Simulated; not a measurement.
# MgVOF2 (model structure): what the settings do to the optical spectrum, part 2 of 2

Aim: to see which settings the spectrum of MgVOF2 (model structure) depends on, and what each costs. The structure is a model built here, which may or may not match a known phase.

DFT, PBE, plane-wave PAW, default files, scalar-relativistic, independent-particle optical response without local fields.

So far. Step 5 (Uniaxial strain, x +6.0 %): The strongest peak, at 7.05 eV before, now lies at 6.17 eV, at about the same cost. Step 7 (Coarser mesh, 8×6×1): The strongest peak stays at 7.05 eV, in 28 % of the base run's time.

**8. Biaxial strain, x +6.0 %, y +6.0 %**

How does the response follow a deformation of the cell?

input.yaml reads:

```yaml
crystal:
  lattice:
    - [3.6031942085, 0.0, 0.0]
    - [0.0, 4.234008547, 0.0]
    - [0.0, 0.0, 29.4324450212]
  atoms:
    - { symbol: V, position: [0.4994248713, 0.0, 0.362545738], spin: 2.0 }
    - { symbol: Mg, position: [-0.0004477451, 0.5, 0.303529313] }
    - { symbol: F, position: [0.4993281226, 0.5, 0.3648537318] }
    - { symbol: F, position: [0.4996325338, 0.5, 0.2732908115] }
    - { symbol: O, position: [-0.0005772926, 0.0, 0.3310326539] }
  periodic: [true, true, false]
magnetization:
  spin_polarized: true
kpoints:
  mp_grid: { grid: [10, 8, 1] }
scf:
  occupations: { method: fermi_dirac, width: 0.1 }
hamiltonian:
  xc: pbe
  pseudopotentials: { kind: paw }
output:
  optics:
    e_range: [0, 20]
    de: 0.05
    sigma: 0.1
    drude_damping: 0.05
    nscf_kmesh: { grid: [14, 12, 1] }
    bands: { spectra_wanted_up_to: 20 }
```

Command:

```sh
> dft run input.yaml --threads 4 --pin off --max-ram 8192MiB --backend cpu --events-out ev --progress --plain --runs-dir out
```

Elapsed: 9.2 min, on 4 threads of Intel Xeon 6975P-C (Granite Rapids), shared host; peak memory 5.9 GiB.

This step gave:

| Item | Value |
| --- | --- |
| absolute magnetization | 3.129 μB |
| site moments | 2.051, 8.90e-4, 0.01915, 0.005553, -0.04369 μB |
| strongest absorbance peak | 6.056 eV |
| peak absorbance | 8.148 % |
| bands summed | 183 |
| spectra valid up to | 30.54 eV |
| program's estimate of the k-sum error in Im epsilon | 0.04 % |
| electrons in the f-sum | 20.41 |

The atoms keep their fractional positions in the strained cell; they aren't relaxed. Bands touch or overlap by little at this level, so the carriers are few and their weight hangs on smearing, mesh and functional.

The absorbance of the free sheet, E ∥ x has structure finer than the step of the table below, so its rows give means over 0.5 eV, whole bins alone (the curve runs from 0.3 to 20 eV). Peaks (eV: height): base run 2.55: 4.55, 6.60: 8.03, 7.05: 8.20, 9.25: 4.16, 15.30: 5.98, 17.00: 5.18, 19.70: 4.73; biaxial strain, x +6.0 %, y +6.0 % 0.50: 2.21, 2.25: 3.85, 6.05: 8.14, 6.65: 6.63, 14.10: 5.19, 17.65: 4.46.

The runs together, line E ∥ x. The absorbance of the free sheet, E ∥ x by photon energy; means over each step:

```
photon energy (eV)  base run (%)  biaxial strain, x +6.0 %, y +6.0 % (%)
               1.0         0.797                                   0.272
               1.5         0.412                                   0.419
               2.0          1.22                                    1.80
               2.5          3.30                                    1.73
               3.0         0.870                                   0.465
               3.5         0.472                                   0.354
               4.0         0.386                                   0.331
               4.5         0.320                                   0.474
               5.0         0.333                                   0.821
               5.5         0.456                                    2.53
               6.0          1.67                                    6.60
               6.5          6.23                                    5.75
               7.0          7.17                                    5.65
               7.5          5.73                                    4.12
               8.0          4.98                                    2.73
               8.5          4.01                                    3.11
               9.0          3.42                                    3.23
               9.5          3.88                                    3.11
              10.0          3.54                                    2.95
              10.5          2.95                                    2.94
              11.0          3.33                                    3.00
              11.5          3.01                                    3.14
              12.0          3.06                                    3.59
              12.5          3.16                                    3.81
              13.0          3.56                                    4.16
              13.5          4.05                                    4.78
              14.0          4.47                                    4.95
              14.5          4.76                                    3.86
              15.0          5.19                                    3.58
              15.5          5.64                                    3.97
              16.0          4.22                                    3.47
              16.5          4.22                                    3.35
              17.0          4.91                                    3.41
              17.5          4.27                                    4.23
              18.0          3.60                                    4.00
              18.5          3.83                                    3.18
              19.0          4.21                                    3.06
              19.5          4.38                                    2.96
```

The strongest peak, at 7.05 eV before, now lies at 6.06 eV, at about the same cost.

**9. Cost and result**

Missteps, static runs and runs along another axis are left out of this table.

Times are for 4 threads of Intel Xeon 6975P-C (Granite Rapids), shared host. The runs compared:

```
no.                                 run  strongest absorbance peak (eV)     time  memory (GiB)
  1                            spectrum                           7.051  8.2 min           5.1
  2           uniaxial strain, x +6.0 %                           6.169  6.8 min           5.4
  3                 coarser mesh, 8×6×1                           7.051  2.3 min           2.9
  4  biaxial strain, x +6.0 %, y +6.0 %                           6.056  9.2 min           5.9
```

**10. What came out**

```json
{"strongest absorbance peak": "7.05 eV", "peak absorbance": "8.20 %"}
```

In words: In the base run the highest peak of the absorbance, the carriers’ rise at the lowest energies apart, is 8.2 % of normally incident light, at 7.05 eV (E ∥ x, up to 20 eV). The carriers' damping of 0.05 eV is typed, not computed; it shapes the response at the lowest energies. The magnetic state comes from one start and need not be the lowest. In the base run the cell is 29.4 Å high, and the in-plane polarisability is (ε − 1) times that height over 4π; a run in another cell uses its own height. The Fermi-Dirac width of 0.1 eV acts as an electron temperature of 1200 K in the carriers' term. Besides steps told in other documents, this task had 1 step that ran out of time; those not told in a step above aren't shown.

[Logs are printed without paths, hosts, clocks, repeated set-up lines and the standing remarks that a program may print on its own settings, such as how far it seeks lower states.]

[Hosts, paths, dates, database ids (printed as entryN), source tags and the programs' standing remarks are cut or masked in the printed files.]
